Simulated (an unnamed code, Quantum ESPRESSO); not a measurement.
## YAu (Pm-3m): potentials for phonons

Wanted: the same phonon run on YAu (Pm-3m) at several levels.

Method: DFT LDA, scalar-relativistic, plane waves, PseudoDojo norm-conserving pseudopotentials, in Quantum ESPRESSO 7.5.

## (1) Starting point

The structure is cubic, space group Pm-3m (No. 221). Conventional cell: a = 3.559 Å, b = 3.559 Å, c = 3.559 Å, α = 90.00°, β = 90.00°, γ = 90.00°. Nearest to Y lie 8 Au at 3.08 Å. Nearest to Au lie 8 Y at 3.08 Å. Farther neighbours are not listed.

## (2) A probe with smearing

A cheap run with smearing and empty bands tells whether the crystal has a gap, which decides between fixed occupations and smearing later on.

Input file probe.in:

```
&control
   calculation = 'scf'
   prefix = 'x'
   outdir = './tmp'
   pseudo_dir = './pseudo'
   tprnfor = .true.
   tstress = .true.
   verbosity = 'high'
/
&system
   ibrav = 0
   nat = 2
   ntyp = 2
   ecutwfc = 76.0
   occupations = 'smearing'
   smearing = 'gaussian'
   degauss = 0.01
/
&electrons
   conv_thr = 1.0d-07
   mixing_beta = 0.7
   electron_maxstep = 100
/
ATOMIC_SPECIES
 Y      88.9058  Y.upf
 Au    196.9666  Au.upf
CELL_PARAMETERS angstrom
     3.559000000    0.000000000    0.000000000
     0.000000000    3.559000000    0.000000000
     0.000000000    0.000000000    3.559000000
ATOMIC_POSITIONS crystal
 Y      0.500000000   0.500000000   0.500000000
 Au     0.000000000   0.000000000   0.000000000
K_POINTS automatic
 6 6 6 0 0 0
```

Command:

```sh
$ OMP_NUM_THREADS=1 mpirun -n 4 pw.x -nk 4 -in probe.in > probe.out
```

Log:

```text
[banners, grids, parts of the stress and lines that vanish by symmetry left out]
Program PWSCF v.7.5
     Message from routine setup:
     using ibrav=0 with symmetry is DISCOURAGED, use correct ibrav instead
[...]
kinetic-energy cutoff     =      76.0000  Ry
     charge density cutoff     =     304.0000  Ry
     scf convergence threshold =      1.0E-07
[...]
Exchange-correlation= SLA  PW   NOGX NOGC
                           (   1   4   0   0   0   0   0)
[...]
48 Sym. Ops., with inversion, found
[...]
(     0          1          0      )
                  (     0          0          1      )
[...]
(  0.0000000  1.0000000  0.0000000 )
                  (  0.0000000  0.0000000  1.0000000 )
[...]
(     0         -1          0      )
                  (     0          0          1      )
[...]
(  0.0000000 -1.0000000  0.0000000 )
[...]
(     0          0          1      )
                  (     1          0          0      )
[...]
( -1.0000000  0.0000000  0.0000000 )
                  (  0.0000000  1.0000000  0.0000000 )
[...]
number of k points=    20  Gaussian smearing, width (Ry)=  0.0100
[...]
End of self-consistent calculation
[...]
the Fermi energy is    14.8893 ev
!    total energy              =    -376.95542417 Ry
[...]
convergence has been achieved in   8 iterations
[...]
atom    1 type  1   force =     0.00000000    0.00000000    0.00000000
     atom    2 type  2   force =     0.00000000    0.00000000    0.00000000
[...]
Total force =     0.000000     Total SCF correction =     0.000000
[...]
total   stress  (Ry/bohr**3)                   (kbar)     P=      -33.93
[...]
XML data file, charge density, pseudopotentials, collected wavefunctions

   JOB DONE.
```

Elapsed: 4.6 s, on 4 MPI ranks of Arm Neoverse V2, shared host.

Read from the output:

| Property | Result |
| --- | --- |
| volume per atom | 22.54 Å³ |
| pressure | -3.393 GPa |
| gap on the k-mesh | 0 eV |

No gap opens on this mesh, so smearing is kept; the start stands at -3.4 GPa.

## (3) Relaxing the cell and atoms

Frequencies change by per cents with a per cent of volume, so the structure is first brought to rest at this level of theory.

Input file relax.in:

```
&control
   calculation = 'vc-relax'
   prefix = 'x'
   outdir = './tmp'
   pseudo_dir = './pseudo'
   tprnfor = .true.
   tstress = .true.
   forc_conv_thr = 2.0d-05
   etot_conv_thr = 1.0d-07
   nstep = 40
/
&system
   ibrav = 0
   nat = 2
   ntyp = 2
   ecutwfc = 76.0
   occupations = 'smearing'
   smearing = 'mv'
   degauss = 0.02
/
&electrons
   conv_thr = 1.0d-11
   mixing_beta = 0.7
   electron_maxstep = 100
/
&ions
/
&cell
   press_conv_thr = 0.1
/
ATOMIC_SPECIES
 Y      88.9058  Y.upf
 Au    196.9666  Au.upf
CELL_PARAMETERS angstrom
     3.559000000    0.000000000    0.000000000
     0.000000000    3.559000000    0.000000000
     0.000000000    0.000000000    3.559000000
ATOMIC_POSITIONS crystal
 Y      0.500000000   0.500000000   0.500000000
 Au     0.000000000   0.000000000   0.000000000
K_POINTS automatic
 8 8 8 0 0 0
```

Command:

```sh
$ OMP_NUM_THREADS=1 mpirun -n 4 pw.x -nk 4 -in relax.in > relax.out
```

Log:

```text
[banners, grids, parts of the stress and lines that vanish by symmetry left out]
[banner, memory and clock lines left out]
Program PWSCF v.7.5

[...]
kinetic-energy cutoff     =      76.0000  Ry
     charge density cutoff     =     304.0000  Ry
     scf convergence threshold =      1.0E-11
[...]
energy convergence thresh.=      1.0E-07
     force convergence thresh. =      2.0E-05
     press convergence thresh. =      1.0E-01
     Exchange-correlation= SLA  PW   NOGX NOGC
                           (   1   4   0   0   0   0   0)
[...]
48 Sym. Ops., with inversion, found
[...]
number of k points=    35  Marzari-Vanderbilt smearing, width (Ry)=  0.0200
[...]
End of self-consistent calculation
[...]
the Fermi energy is    15.0841 ev
!    total energy              =    -376.95581688 Ry
[...]
convergence has been achieved in  12 iterations
[...]
atom    1 type  1   force =     0.00000000    0.00000000    0.00000000
     atom    2 type  2   force =     0.00000000    0.00000000    0.00000000
     Total force =     0.000000     Total SCF correction =     0.000000
[...]
total   stress  (Ry/bohr**3)                   (kbar)     P=      -38.61
[...]
number of bfgs steps    =   0
[...]
CELL_PARAMETERS (angstrom)
[...]
ATOMIC_POSITIONS (crystal)
Y                0.5000000000        0.5000000000        0.5000000000
Au               0.0000000000        0.0000000000        0.0000000000
[...]
New effective cutoffs (rho, wfc):  306.87   76.99
[...]
End of self-consistent calculation
[...]
the Fermi energy is    15.4549 ev
!    total energy              =    -376.95701692 Ry
[...]
convergence has been achieved in   9 iterations
[...]
atom    1 type  1   force =     0.00000000    0.00000000    0.00000000
     atom    2 type  2   force =     0.00000000    0.00000000    0.00000000
     Total force =     0.000000     Total SCF correction =     0.000000
[...]
total   stress  (Ry/bohr**3)                   (kbar)     P=      -20.41
[...]
number of bfgs steps    =   1
[...]
CELL_PARAMETERS (angstrom)
[...]
ATOMIC_POSITIONS (crystal)
Y                0.5000000000        0.5000000000        0.5000000000
Au               0.0000000000        0.0000000000        0.0000000000
[...]
New effective cutoffs (rho, wfc):  311.34   78.12
[...]
End of self-consistent calculation
[...]
the Fermi energy is    15.8691 ev
!    total energy              =    -376.95743776 Ry
[...]
convergence has been achieved in  10 iterations
[...]
atom    1 type  1   force =     0.00000000    0.00000000    0.00000000
     atom    2 type  2   force =     0.00000000    0.00000000    0.00000000
     Total force =     0.000000     Total SCF correction =     0.000000
[...]
total   stress  (Ry/bohr**3)                   (kbar)     P=        1.50
[...]
number of bfgs steps    =   2
[...]
CELL_PARAMETERS (angstrom)
[...]
ATOMIC_POSITIONS (crystal)
[...]
New effective cutoffs (rho, wfc):  311.04   78.04
[...]
End of self-consistent calculation
[...]
the Fermi energy is    15.8408 ev
!    total energy              =    -376.95743988 Ry
[...]
convergence has been achieved in   8 iterations
[...]
atom    1 type  1   force =     0.00000000    0.00000000    0.00000000
     atom    2 type  2   force =     0.00000000    0.00000000    0.00000000
     Total force =     0.000000     Total SCF correction =     0.000000
[...]
total   stress  (Ry/bohr**3)                   (kbar)     P=       -0.05
[...]
number of bfgs steps    =   3
[...]
small trust_radius: resetting bfgs history
[...]
CELL_PARAMETERS (angstrom)
[...]
ATOMIC_POSITIONS (crystal)
[...]
New effective cutoffs (rho, wfc):  311.04   78.04
[...]
End of self-consistent calculation
[...]
the Fermi energy is    15.8413 ev
!    total energy              =    -376.95743988 Ry
[...]
convergence has been achieved in   5 iterations
[...]
atom    1 type  1   force =     0.00000000    0.00000000    0.00000000
     atom    2 type  2   force =     0.00000000    0.00000000    0.00000000
     Total force =     0.000000     Total SCF correction =     0.000000
[...]
total   stress  (Ry/bohr**3)                   (kbar)     P=       -0.02
[...]
bfgs converged in   5 scf cycles and   4 bfgs steps
[...]
End of BFGS Geometry Optimization
     Final enthalpy           =    -376.9574398806 Ry
     File ./tmp/x.bfgs deleted, as requested
[...]
CELL_PARAMETERS (angstrom)
[...]
ATOMIC_POSITIONS (crystal)
Y                0.5000000000        0.5000000000        0.5000000000
Au               0.0000000000        0.0000000000        0.0000000000
[...]
Final scf calculation at the relaxed structure.
[...]
kinetic-energy cutoff     =      76.0000  Ry
     charge density cutoff     =     304.0000  Ry
     scf convergence threshold =      1.0E-13
[...]
press convergence thresh. =      1.0E-01
     Exchange-correlation= SLA  PW   NOGX NOGC
                           (   1   4   0   0   0   0   0)
[...]
48 Sym. Ops., with inversion, found
[...]
number of k points=    35  Marzari-Vanderbilt smearing, width (Ry)=  0.0200
[...]
End of self-consistent calculation
[...]
the Fermi energy is    15.8413 ev
!    total energy              =    -376.95743484 Ry
[...]
convergence has been achieved in  13 iterations
[...]
atom    1 type  1   force =     0.00000000    0.00000000    0.00000000
     atom    2 type  2   force =     0.00000000    0.00000000    0.00000000
     Total force =     0.000000     Total SCF correction =     0.000000
[...]
total   stress  (Ry/bohr**3)                   (kbar)     P=       -0.09
[...]
XML data file, charge density, pseudopotentials, collected wavefunctions
```

Elapsed: 44 s, on 4 MPI ranks.

Step by step:

```csv
step,energy less that of the first step (eV),largest force (eV/Å),pressure (GPa),volume (Å³)
1,0.0000,0.0000,-3.86,45.08
2,-0.0163,0.0000,-2.04,44.20
3,-0.0221,0.0000,0.15,43.25
4,-0.0221,0.0000,-0.01,43.31
5,-0.0221,0.0000,0.00,43.31
6,-0.0220,0.0000,-0.01,43.31
```

```csv
"conventional cell, symmetrised",before,after,change
a (Å),3.559,3.512,-1.3 %
b (Å),3.559,3.512,-1.3 %
c (Å),3.559,3.512,-1.3 %
volume (Å³/atom),22.54,21.66,-3.9 %
```

Final coordinates:

```xyz
2
Lattice="3.5119 0.0000 0.0000 0.0000 3.5119 0.0000 0.0000 0.0000 3.5119" Properties=species:S:1:pos:R:3 pbc="T T T"
Y     1.7559    1.7559    1.7559
Au    0.0000    0.0000    0.0000
```

The last row of the table of steps is pw.x's closing run on a basis chosen anew for the final cell, so its energy can jump.

Read from the output:

```
volume per atom : 21.66 Å³
pressure        : -0.009 GPa
```

The volume changes by -3.9 % from the cell with which this run began.

## (4) Self-consistent run for the response

Perturbation theory inherits every error of the wavefunctions, so the threshold is set near the limit of the arithmetic. Smearing stays on, as the first look found no gap above 0.3 eV.

Input file scf.in:

```
&control
   calculation = 'scf'
   prefix = 'x'
   outdir = './tmp'
   pseudo_dir = './pseudo'
   tprnfor = .true.
   tstress = .true.
/
&system
   ibrav = 0
   nat = 2
   ntyp = 2
   ecutwfc = 76.0
   occupations = 'smearing'
   smearing = 'mv'
   degauss = 0.02
/
&electrons
   conv_thr = 1.0d-12
   mixing_beta = 0.7
   electron_maxstep = 100
/
ATOMIC_SPECIES
 Y      88.9058  Y.upf
 Au    196.9666  Au.upf
CELL_PARAMETERS angstrom
     3.511857857    0.000000000    0.000000000
     0.000000000    3.511857857    0.000000000
     0.000000000    0.000000000    3.511857857
ATOMIC_POSITIONS crystal
 Y      0.500000000   0.500000000   0.500000000
 Au     0.000000000   0.000000000   0.000000000
K_POINTS automatic
 8 8 8 0 0 0
```

Command:

```sh
$ OMP_NUM_THREADS=1 mpirun -n 4 pw.x -nk 4 -in scf.in > scf.out
```

Log:

```text
[banners, grids, parts of the stress and lines that vanish by symmetry left out]
[banner, memory and clock lines left out]
Program PWSCF v.7.5

[...]
kinetic-energy cutoff     =      76.0000  Ry
     charge density cutoff     =     304.0000  Ry
     scf convergence threshold =      1.0E-12
[...]
Exchange-correlation= SLA  PW   NOGX NOGC
                           (   1   4   0   0   0   0   0)
[...]
48 Sym. Ops., with inversion, found
[...]
number of k points=    35  Marzari-Vanderbilt smearing, width (Ry)=  0.0200
[...]
End of self-consistent calculation
[...]
the Fermi energy is    15.8413 ev
!    total energy              =    -376.95743484 Ry
[...]
convergence has been achieved in  14 iterations
[...]
atom    1 type  1   force =     0.00000000    0.00000000    0.00000000
     atom    2 type  2   force =     0.00000000    0.00000000    0.00000000
     Total force =     0.000000     Total SCF correction =     0.000000
[...]
total   stress  (Ry/bohr**3)                   (kbar)     P=       -0.10
[...]
XML data file, charge density, pseudopotentials, collected wavefunctions
```

Elapsed: 11 s, on 4 MPI ranks.

This step gave:

```yaml
pressure: -0.01 GPa
```

The cell stands at -0.01 GPa, close enough for phonons.

## (5) Zone-centre response

At q = 0 one unit cell holds all displacements; symmetry groups them into irreducible representations that are solved one by one. With smeared occupations no response to a homogeneous field can be asked.

Input file ph.in:

```
phonons
&inputph
   prefix = 'x'
   outdir = './tmp'
   fildyn = 'g.dyn'
   tr2_ph = 1.0d-18
   alpha_mix(1) = 0.4
   nmix_ph = 8
/
0.000000000 0.000000000 0.000000000
```

Command:

```sh
$ OMP_NUM_THREADS=1 mpirun -n 4 ph.x -nk 4 -in ph.in > ph.out
```

Log:

```text
[banners, grids, parts of the stress and lines that vanish by symmetry left out]
[banner, memory and clock lines left out]
Program PHONON v.7.5

     ./tmp/x.save/

     IMPORTANT: XC functional enforced from input :
     Exchange-correlation= PW
                           (   1   4   0   0   0   0   0)
     Any further DFT definition will be discarded
     Please, verify this is what you really want

     G-vector sticks info

     Reading collected, re-writing distributed wavefunctions in ./tmp/

     Number and degeneracy of irreps per q-point
       N         xq(1)         xq(2)         xq(3)   N irreps
       1   0.000000000   0.000000000   0.000000000       2
        3   3

     Calculation of q =    0.0000000   0.0000000   0.0000000

     phonons

     bravais-lattice index     =            0
     lattice parameter (alat)  =       6.6364  a.u.
     unit-cell volume          =     292.2856 (a.u.)^3
     number of atoms/cell      =            2
     number of atomic types    =            2
     kinetic-energy cut-off    =      76.0000  Ry
     charge density cut-off    =     304.0000  Ry
     convergence threshold     =      1.0E-18
     beta                      =       0.4000
     number of iterations used =            8
     Exchange-correlation= PW
                           (   1   4   0   0   0   0   0)

     celldm(1)=    6.63645  celldm(2)=    0.00000  celldm(3)=    0.00000
     celldm(4)=    0.00000  celldm(5)=    0.00000  celldm(6)=    0.00000

     crystal axes: (cart. coord. in units of alat)
               a(1) = (  1.0000  0.0000  0.0000 )
               a(2) = (  0.0000  1.0000  0.0000 )
               a(3) = (  0.0000  0.0000  1.0000 )

     reciprocal axes: (cart. coord. in units 2 pi/alat)
               b(1) = (  1.0000  0.0000  0.0000 )
               b(2) = (  0.0000  1.0000  0.0000 )
               b(3) = (  0.0000  0.0000  1.0000 )

     Atoms inside the unit cell:

     Cartesian axes

     site n.  atom      mass           positions (alat units)
        1  Y      88.9058   tau(    1) = (    0.50000    0.50000    0.50000  )
        2  Au    196.9666   tau(    2) = (    0.00000    0.00000    0.00000  )

     Computing dynamical matrix for
                    q = (   0.0000000   0.0000000   0.0000000 )

     49 Sym.Ops. (with q -> -q+G )

     G cutoff =  339.1450  (  26145 G-vectors)     FFT grid: ( 40, 40, 40)

     number of k points=    35  Marzari-Vanderbilt smearing, width (Ry)=  0.0200
                       cart. coord. in units 2pi/alat
        k(    1) = (   0.0000000   0.0000000   0.0000000), wk =   0.0039062
        k(    2) = (   0.0000000   0.0000000   0.1250000), wk =   0.0234375
        k(    3) = (   0.0000000   0.0000000   0.2500000), wk =   0.0234375
        [... further k-points left out ...]

     PseudoPot. # 1 for Y  read from file:
     ./pseudo/Y.upf
     Pseudo is Norm-conserving + core correction, Zval = 11.0
     Using radial grid of 1724 points,  6 beta functions with:
                l(1) =   0
                l(2) =   0
                l(3) =   1
                l(4) =   1
                l(5) =   2
                l(6) =   2

     PseudoPot. # 2 for Au read from file:
     ./pseudo/Au.upf
     Pseudo is Norm-conserving + core correction, Zval = 19.0
     Using radial grid of 1324 points,  7 beta functions with:
                l(1) =   0
                l(2) =   0
                l(3) =   1
                l(4) =   1
                l(5) =   2
                l(6) =   2
                l(7) =   3

     Mode symmetry, O_h (m-3m)  point group:

     Atomic displacements:
     There are    2 irreducible representations

     Representation     1      3 modes -  To be done

     Representation     2      3 modes -  To be done

     Alpha used in Ewald sum =   2.8000

     Representation #   1 modes #   1   2   3

     Self-consistent Calculation
      thresh= 1.000E-02 alpha_mix =  0.400 |ddv_scf|^2 =  1.053E-05
      thresh= 3.246E-04 alpha_mix =  0.400 |ddv_scf|^2 =  7.170E-08
      thresh= 2.678E-05 alpha_mix =  0.400 |ddv_scf|^2 =  9.638E-09
      thresh= 9.817E-06 alpha_mix =  0.400 |ddv_scf|^2 =  4.207E-10
      thresh= 2.051E-06 alpha_mix =  0.400 |ddv_scf|^2 =  3.728E-12
      thresh= 1.931E-07 alpha_mix =  0.400 |ddv_scf|^2 =  1.385E-13
      thresh= 3.721E-08 alpha_mix =  0.400 |ddv_scf|^2 =  6.519E-15
      thresh= 8.074E-09 alpha_mix =  0.400 |ddv_scf|^2 =  5.749E-17
      thresh= 7.582E-10 alpha_mix =  0.400 |ddv_scf|^2 =  2.470E-18
      thresh= 1.572E-10 alpha_mix =  0.400 |ddv_scf|^2 =  7.409E-20

     End of self-consistent calculation

     Convergence has been achieved

     Representation #   2 modes #   4   5   6

     Self-consistent Calculation
      thresh= 1.000E-02 alpha_mix =  0.400 |ddv_scf|^2 =  1.171E-06
      thresh= 1.082E-04 alpha_mix =  0.400 |ddv_scf|^2 =  3.607E-08
      thresh= 1.899E-05 alpha_mix =  0.400 |ddv_scf|^2 =  2.833E-09
      thresh= 5.322E-06 alpha_mix =  0.400 |ddv_scf|^2 =  1.818E-10
      thresh= 1.348E-06 alpha_mix =  0.400 |ddv_scf|^2 =  1.263E-12
      thresh= 1.124E-07 alpha_mix =  0.400 |ddv_scf|^2 =  3.921E-14
      thresh= 1.980E-08 alpha_mix =  0.400 |ddv_scf|^2 =  1.511E-15
      thresh= 3.887E-09 alpha_mix =  0.400 |ddv_scf|^2 =  1.904E-17
      thresh= 4.364E-10 alpha_mix =  0.400 |ddv_scf|^2 =  5.713E-19

     End of self-consistent calculation

     Convergence has been achieved

     Number of q in the star =    1
     List of q in the star:
          1   0.000000000   0.000000000   0.000000000

     Diagonalizing the dynamical matrix

     q = (    0.000000000   0.000000000   0.000000000 )

 **************************************************************************
     freq (    1) =      -0.027084 [THz] =      -0.903438 [cm-1]
     freq (    2) =      -0.027084 [THz] =      -0.903438 [cm-1]
     freq (    3) =      -0.027084 [THz] =      -0.903438 [cm-1]
     freq (    4) =       3.358482 [THz] =     112.026885 [cm-1]
     freq (    5) =       3.358482 [THz] =     112.026885 [cm-1]
     freq (    6) =       3.358482 [THz] =     112.026885 [cm-1]
 **************************************************************************

     Mode symmetry, O_h (m-3m)  point group:

     freq (   1-   3) =         -0.9  [cm-1]   --> T_1u G_15  G_4- I
     freq (   4-   6) =        112.0  [cm-1]   --> T_1u G_15  G_4- I
```

Elapsed: 2.2 min, on 4 MPI ranks; 8.9 min of CPU time.

Read from the output:

* largest acoustic frequency at the zone centre before the sum rule: -0.9 cm⁻¹
* highest optical zone-centre mode (no LO-TO term): 112.0 cm⁻¹
* lowest optical zone-centre mode: 112.0 cm⁻¹

Optical modes; normalised displacements of the dynamical-matrix file. The modes at Γ (shares of kinetic energy by element, %):

```csv
mode,frequency (cm⁻¹),symmetry,Y %,Au %
1,112.0,T1u,69,31
2,112.0,T1u,69,31
3,112.0,T1u,69,31
```

Displacements in mode 2 (112.0 cm⁻¹), the largest set to 1:
```
Y1   0.00  0.00 -1.00
Au2  0.00  0.00  0.45
```

The acoustic modes at Γ come out as far as 0.9 cm⁻¹ from zero, where they should vanish, a small numerical error.

[end of part 1 of 2]

[Host names and launcher messages were left out of these logs when they were recorded.]

[Logs are printed without paths, hosts, clocks, repeated set-up lines and the standing remarks that a program may print on its own settings, such as how far it seeks lower states.]

[Hosts, paths, dates, database ids (printed as entryN), source tags and the programs' standing remarks are cut or masked in the printed files.]
